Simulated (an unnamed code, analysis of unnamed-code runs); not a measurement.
# Charge state 0 of V_F (site 2) in SrMgF4 (Cmc2_1), part 2 of 2

How does the lattice of SrMgF4 (Cmc2_1) respond to V_F (site 2) at charge 0, and which states lie at the filling edge? The model is a cell of 24 host atoms with 1 F taken out.

unnamed code; plane-wave PAW DFT, PBEsol; relaxation and single points of a defect supercell.

So far: The starting structure; Geometry, PBEsol.

### 3. Single point on the relaxed structure

Level of this step: plane-wave PAW DFT, PBEsol; single point of a neutral defect supercell on the structure relaxed with PBEsol (unnamed code).

The relaxed structure is kept and the sampling changed to a 2×2×2 shifted mesh. This run also reports how far each state near the gap is spread, and the spin density at the nuclei.

The sampling is now a 2×2×2 shifted mesh.

Input file q0_M1.point/input.yaml:

```yaml
crystal:
  checkpoint: "../q0_M1.relax_smeared.run"
  host: checkpoint
basis:
  ecutwfc: 420
  xc_grid: 2
hamiltonian:
  xc: pbesol
kpoints:
  mp_grid: { grid: [2, 2, 2], shift: [0.5, 0.5, 0.5] }
magnetization:
  spin_polarized: true
  initial_magnetization: 1
  spin_locking: { lock_magnetization: hard }
scf:
  occupations: { method: fermi_dirac, width: 0.01 }
  max_iter: 80
output:
  forces: true
  eigenvalues: true
  charged_corrections:
    epsilon: [2.24, 2.16, 2.21]
    static_epsilon: [7.57, 17.43, 8.17]
    defect_position: [0.419308, 0.191832, 0.677233]
  eigenstates: { localisation: true }
  populations: true
  efg: {}
  band_densities: [{ bands: [v1, v1] }, { bands: [c1, c1] }]
  write_density: true
  write_potential: true
  volumetric_format: npy
checkpoint:
  read: "../q0_M1.relax_smeared.run"
  write: "../q0_M1.point.run"
  compress: false
  write_wavefunctions: false
  write_every: 100000
```

On the command line:

```bash
$ dft run input.yaml --threads 4 --pin off --max-ram 7536MiB --backend cpu --events-out ev --progress --plain --runs-dir out
```

Numbers of over 12 decimals in the logs are rounded to 6 here.

Output:

```text
[...]
crystal.checkpoint: the structure is that of <dir>, a `relax` run, at its step 7: its result, under pbesol at a charge of 0 e; 23 atoms read, 0 with a starting moment; crystal.structure_sha256 for this input is
Sr: output.efg is read without spin–orbit coupling, which moves field gradients at and beside such atoms by some per cent and up to a factor of two; PAW files take it under magnetization.noncollinear and magnetization.spin_orbit
[...]
Crystal: 23 atoms, lattice volume = 318.992 Å³
Basis set: ecut = 420 eV, 6245 PW (Γ), exchange–correlation on 108×80×108 points (8 copies of the dense FFT grid, shifted against one another)
Bands: 116, of which v1, the nominal top of the filled ones, is band 93 counted from 1 (92 counted from 0)
Symmetry: 1 space group operations
[...]
k-points: 4 of 8 (time reversal used)
[...]
Stability of the state it starts from, as read at its close in the collinear treatment: not read negative (Ritz values of 1 − χ₀K, real part plus size of imaginary part, from 1.1 to 1.7, by its mixing steps under no symmetry); [...]
Starting moments: Σ|m| = 1 μB on 23 of 23 sites; this step starts from the density that it was given
[...]
iter 1 solved again at ethr=2.43e-5 eV; its pass at ethr=3.10e-3 eV (dr2=4.49e-2 eV) is discarded
[...]
SCF iter   9: F=-33664.425350 eV  HF=-33664.425350 eV  |F-HF|=5.62e-9  |Δ(HF+E_count)|=   1.13e-8  Δρ=1.18e-6 (↑1.18e-6 ↓1.18e-6)  dr2=1.08e-8  dr2_m=6.49e-11  M=1.000 μB ∫|m|=1.008 μB  ethr=2.15e-11  ⟨swp⟩=8.5  Hψ=5934  notcnv=0
SCF 1 converged in 9 iterations: F = -33664.425350 eV  dr2 = 1.08e-8
[...]
SCF converged after 9 iterations
[...]
Magnetization: 1.0000 μB (93.0000 up, 92.0000 down)
Absolute magnetization: 1.0075 μB (∫|ρ↑−ρ↓|, with the PAW one-centre terms)
[...]
Per-site moments (μB) at R_I (Å): [(0.00819707, 1.011681), (0.021521, 0.994972), (0.000400971, 0.799748), [... 20 left out ...]
Free energy (F): -33664.425350 eV
[...]
Internal energy: -33664.425350 eV  (E = F + TS)
E sigma→0 (E₀):  -33664.425350 eV
Fermi energy:    9.117627 (↑ 9.590476, ↓ 6.149047) eV
[...]
--- Forces (eV/Å), atoms counted from 1 ---
  atom   1  Sr     0.01728729     0.01327903    -0.03253808
  atom   2  Sr     0.19157653     0.09599750     0.09185189
  [... 1 atom left out ...]
  atom   4  Mg     0.00079744    -0.20126006    -0.27438343
  [... 1 atom left out ...]
  atom   6  F      0.00441684     0.19013941    -0.11677924
  [... 1 atom left out ...]
  atom   8  F     -0.09235030    -0.21615512     0.02953278
  atom   9  F      0.00490477    -0.05742068     0.09064342
  [... 1 atom left out ...]
  atom  11  F     -0.11860885    -0.01441595     0.06969862
  [... 1 atom left out ...]
  atom  13  Sr    -0.22000465     0.11905198     0.08216835
  [... 6 atoms left out ...]
  atom  20  F      0.08831641    -0.20517254     0.01719580
  [... 2 atoms left out ...]
  atom  23  F      0.11708567    -0.04543775     0.06832858
  max |Σ_I F_I| component: 1.30e-5 eV/Å
--- PAW observables at the nuclei: V_zz in 10²¹ V/m², potentials from the cell's mean, atoms counted from 1 ---
  atom   1  Sr V_zz =    +7.678039   η = 0.4644   by run symmetry: allowed
            electrostatic potential = -5507.377959 V   contact ρ = 400378.719643 e/Å³   contact ρ_s (e/Å³): all electrons +0.941936, valence +0.935969
  atom   2  Sr V_zz =    +7.025824   η = 0.4912   by run symmetry: allowed
[...]
atom   4  Mg V_zz =    +1.230048   η = 0.1216   by run symmetry: allowed
[...]
atom   6  F  V_zz =    +2.330404   η = 0.5483   by run symmetry: allowed
[...]
atom   8  F  V_zz =    +0.878372   η = 0.0500   by run symmetry: allowed
[...]
atom   9  F  V_zz =    +1.174309   η = 0.3341   by run symmetry: allowed
[...]
atom  11  F  V_zz =    +3.935700   η = 0.3678   by run symmetry: allowed
[...]
atom  13  Sr V_zz =    +6.721354   η = 0.4701   by run symmetry: allowed
[...]
atom  20  F  V_zz =    +0.870880   η = 0.4659   by run symmetry: allowed
[...]
atom  23  F  V_zz =    +4.117813   η = 0.4862   by run symmetry: allowed
[...]
--- Band table (eV; the first three rows and the last of 8) ---
[...]
[... further k-points left out ...]
--- Löwdin populations: 23 sites ---
  site symbol       q [e]    m [muB]
     0     Sr      8.3023     0.0665
     1     Sr      8.3714     0.1482
  [... 1 atom left out ...]
     3     Mg      8.5623     0.2414
  [... 1 atom left out ...]
     5      F      7.7755     0.0135
  [... 1 atom left out ...]
     7      F      7.7717     0.0066
     8      F      7.7772     0.0174
  [... 1 atom left out ...]
    10      F      7.7794     0.0137
  [... 1 atom left out ...]
    12     Sr      8.3498     0.1246
  [... 6 atoms left out ...]
    19      F      7.7724     0.0064
  [... 2 atoms left out ...]
    22      F      7.7820     0.0134
  spilling = 0.007830 (of n_electrons = 185.000000)
--- Band densities, each state counted as filled ---
  window                                       electrons  max residual (eV)  cut levels
  bands: [v1, v1]                    1.000000 + 1.000000             8.9e-5           0
  bands: [c1, c1]                    1.000000 + 1.000000             2.0e-4           0
```

The job ended after 18 s (4 threads of Intel Xeon Platinum 8259CL at 2.50GHz (Skylake/Cascade Lake), shared host; peak memory 1.2 GiB; 68 s of CPU time).

Under PBEsol at a 2×2×2 shifted mesh the largest force component on this structure is 0.27 eV/Å, so it isn't at rest in these settings.

States next to the filling edge at the first k-point, on the run's own zero (eigenstates.tsv). The participation number counts the atoms that a state is spread over, of 23; bands count from 0.

```tsv
spin	band	energy (eV)	occupation	participation	largest share on	share
down	86	2.384	1.00	11.8	F22	0.12
down	87	2.409	1.00	12.5	F17	0.16
down	88	2.501	1.00	11.5	F16	0.19
down	89	2.515	1.00	9.9	F16	0.18
down	90	2.586	1.00	6.6	F5	0.32
down	91	2.616	1.00	10.7	F23	0.16
down	92	9.824	0.00	11.5	Mg4	0.19
down	93	10.880	0.00	19.2	Sr1	0.09
down	94	11.334	0.00	16.6	Sr2	0.13
down	95	11.837	0.00	11.8	Sr13	0.20
down	96	12.018	0.00	11.9	Sr12	0.19
up	87	2.398	1.00	12.2	F17	0.17
up	88	2.489	1.00	11.0	F16	0.21
up	89	2.505	1.00	10.2	F22	0.19
up	90	2.579	1.00	6.5	F5	0.33
up	91	2.604	1.00	10.9	F10	0.16
up	92	8.568	1.00	7.7	Mg4	0.28
up	93	10.625	0.00	19.2	Sr1	0.09
up	94	11.098	0.00	15.8	Sr2	0.15
up	95	11.615	0.00	10.9	Sr13	0.21
up	96	11.855	0.00	10.7	Sr12	0.23
up	97	12.100	0.00	14.6	Sr2	0.13
```

Under PBEsol at the first k-point of a 2×2×2 shifted mesh, the highest filled state is spin up, spread over 8 of 23 atoms, and the lowest empty one, 1.26 eV above it, is spin down, spread over 12 of 23 atoms.

Löwdin populations of the atoms near the centre, and their excess over far atoms of the same element, which can also hold differences between inequivalent host sites (the log counts sites from 0):

```tsv
atom	distance from the centre (Å)	electrons	excess
Mg4	2.02	8.562	0.200
Sr2	2.53	8.371	0.122
Sr13	2.56	8.350	0.101
F6	2.66	7.776	0.002
F9	2.69	7.777	0.003
F20	2.70	7.772	-0.002
F8	2.70	7.772	-0.002
F23	2.83	7.782	0.008
```

The atoms' spheres hold 0.16 of the 1 μB, none over 0.03 μB.

Contact couplings A = (2/3) μ0 ge μB gN μN ρs / (2S h), for each element's most abundant magnetic isotope:

```tsv
atom	isotope	distance from the centre (Å)	contact spin density (e/Å³)	A (MHz)
F9	19F	2.69	0.534	333.1
F11	19F	2.97	0.517	322.5
F23	19F	2.83	0.483	301.2
F6	19F	2.66	0.466	290.7
F19	19F	3.02	0.460	286.8
F8	19F	2.70	0.268	167.1
F20	19F	2.70	0.247	153.9
F21	19F	4.74	0.152	94.6
Sr2	87Sr	2.53	2.88	-82.8
Mg4	25Mg	2.02	1.68	-68.2
```

Spin density in the ab plane at fractional z = 0.677, through the centre, with atoms of Sr and F within 0.45 Å of it.

Ten even steps from '_' (0.000 e/Å³) to '@' (0.071 e/Å³), each cell a mean:
```
__________..::----==--::..__________________
______________........______________________
____________________________________________
____________________________________________
____________________________________________
__......________________________..__________
__..::..________________________::..________
________....____......______..______________
______....__..::------::..____..____________
__________..--==++++++==--..________________
__________::++**######**==::________________
________..--**##@@@@%%##++--..______________
________..--++%%@@@@@@##==::..______________
________..--++##@@@@%%**==::..______________
________..::--++####**==::..________________
```
Columns run along a (7.9 Å), rows up along b (5.6 Å). Atoms in or near the plane, at fractional coordinates: Sr at (0.17, 0.47), Sr at (0.67, 0.47), F at (0.92, 0.19).

Electrostatic potential energy in the ab plane at fractional z = 0.677, through the centre, with atoms of Sr and F within 0.45 Å of it. With pseudopotentials it is smooth inside the atoms' cores, unlike the true potential.

Ten even steps from '_' (-99 eV) to '@' (11 eV), each cell a mean:
```
@@@@@@@@@@@@@@@@@@@@@@@@@@@@@@@@@@@@@@@@@@@@
@@@@@@@@@@@@@@@@@@@@@@@@@@@@@@@@@@@@@@@@@@@@
@@@@@@@@@@@@@@@@@@@@@@@@@@@@@@@@@@@@@@@@@@@@
@@@@@@@@@@@@@@@@%%%%@@@@@@@@@@@@@@@@@@%%%%%%
@@@@@@@@@@@@@@@@%%%%@@@@@@@@@@@@@@@@@@@@%%%%
@@@@%%####%%@@@@@@@@@@@@@@%%****##@@@@@@@@@@
@@%%==....++%%@@@@@@@@@@%%++..__==%%@@@@@@@@
@@##::____::##@@@@@@@@@@##--____..##@@@@@@@@
@@##--____--%%@@@@@@@@@@%%==____--##@@@@@@@@
@@%%**====##%%@@@@@@@@@@@@##++++##%%@@@@@@@@
@@@@@@%%%%@@@@@@@@@@@@@@@@@@%%%%@@@@@@%%####
%%@@@@@@@@@@@@@@@@@@@@@@@@@@@@@@@@@@%%**++**
@@@@@@@@@@@@@@@@@@@@@@@@@@@@@@@@@@@@@@**++**
@@@@@@@@@@@@@@@@@@@@@@@@@@@@@@@@@@@@@@%%##%%
@@@@@@@@@@@@@@@@@@@@@@@@@@@@@@@@@@@@@@@@@@@@
```
Columns run along a (7.9 Å; values clipped at the 3rd and 97th percentile), rows up along b (5.6 Å). Atoms in or near the plane, at fractional coordinates: Sr at (0.17, 0.47), Sr at (0.67, 0.47), F at (0.92, 0.19).

Valence density in the ab plane at fractional z = 0.677, through the centre, with atoms of Sr and F within 0.45 Å of it. It is the smooth field of the valence electrons, not physical close to the nuclei.

Ten steps, logarithmic in the rise over the least value, from '_' (0 e/Å³) to '@' (11 e/Å³), each cell a mean:
```
__________________..________....______......
..____________..::::....__........__....::::
::..________..::====--::............::--====
--..________..--++**++::..__....__..--++**++
--....::::....--++++==::....::::::..::++**++
::::==++++==::::------..::==++++==::::------
::==********--..........--********==::......
::++********==..______..==********++::______
::==********==..______..==********==::......
::--++****++::..______..::==++**++--::------
--::::----::..__________..::----::::--**##**
++::..____________________________::++%%@@%%
==::______________________________..==%%@@%%
--..______________________________..--++**++
..__________________________________..::::::
```
Columns run along a (7.9 Å), rows up along b (5.6 Å). Atoms in or near the plane, at fractional coordinates: Sr at (0.17, 0.47), Sr at (0.67, 0.47), F at (0.92, 0.19).

From the caveats of place-levels on the PBEsol run of this state at a 2×2×2 shifted mesh, each cut to its opening words:

- charge 0 (1 μB): its alignment with the host at atomic sites is doubtful: the mean over the far sites moves by +0.0753 eV from their farther parts to their nearer, more than [...]

### 4. Outcome

```json
{"charge": "0", "total moment": "1.00 μB, locked in the input", "energy gained in the first finished relaxation of this state as set up": "0.61 eV, from the randomly displaced start", "largest displacement from the ideal sites": "0.20 Å", "atoms nearest to the centre": "Mg 2.02, Sr 2.53, Sr 2.56, F 2.66, F 2.69, F 2.70, F 2.70 Å", "highest filled state at the first k-point": "spin up, spread over 8 of 23 atoms", "lowest empty state at the first k-point": "1.26 eV above it, spin down, spread over 12 of 23 atoms"}
```

**Reading.** At charge 0 the cell relaxes by 0.61 eV from its start (a figure that depends in part on that start) in its first finished relaxation; after the last one (PBEsol) atoms stand up to 0.20 Å from the ideal sites; at the first k-point the highest filled state is spread over 8 of 23 atoms and the lowest empty one lies 1.26 eV above it. place-levels (PBEsol) holds charge 0 at 1 μB, and puts (+1/0) at 5.82 eV above the valence top, with a gap of 6.82 eV. The energy fell by 0.611 eV from the randomly displaced start; against the sites as typed, F11 ends farthest off, by 0.20 Å, once the mean shift is taken out. What this leaves open: the images are only 5.6 Å apart; PBEsol makes the gap too small and tends to spread out bound carriers; force components of up to 0.27 eV/Å remain in a run at the final settings.

[Logs are printed without paths, hosts, clocks, repeated set-up lines and the standing remarks that a program may print on its own settings, such as how far it seeks lower states.]

[Hosts, paths, dates, database ids (printed as entryN), source tags and the programs' standing remarks are cut or masked in the printed files.]

[A defect's name tells the site on which it was built; relaxed atoms can leave that site.]

[For some hosts the program warned that the k-mesh of the response run may be too coarse for force constants and the static dielectric constant; such warnings are not shown here.]
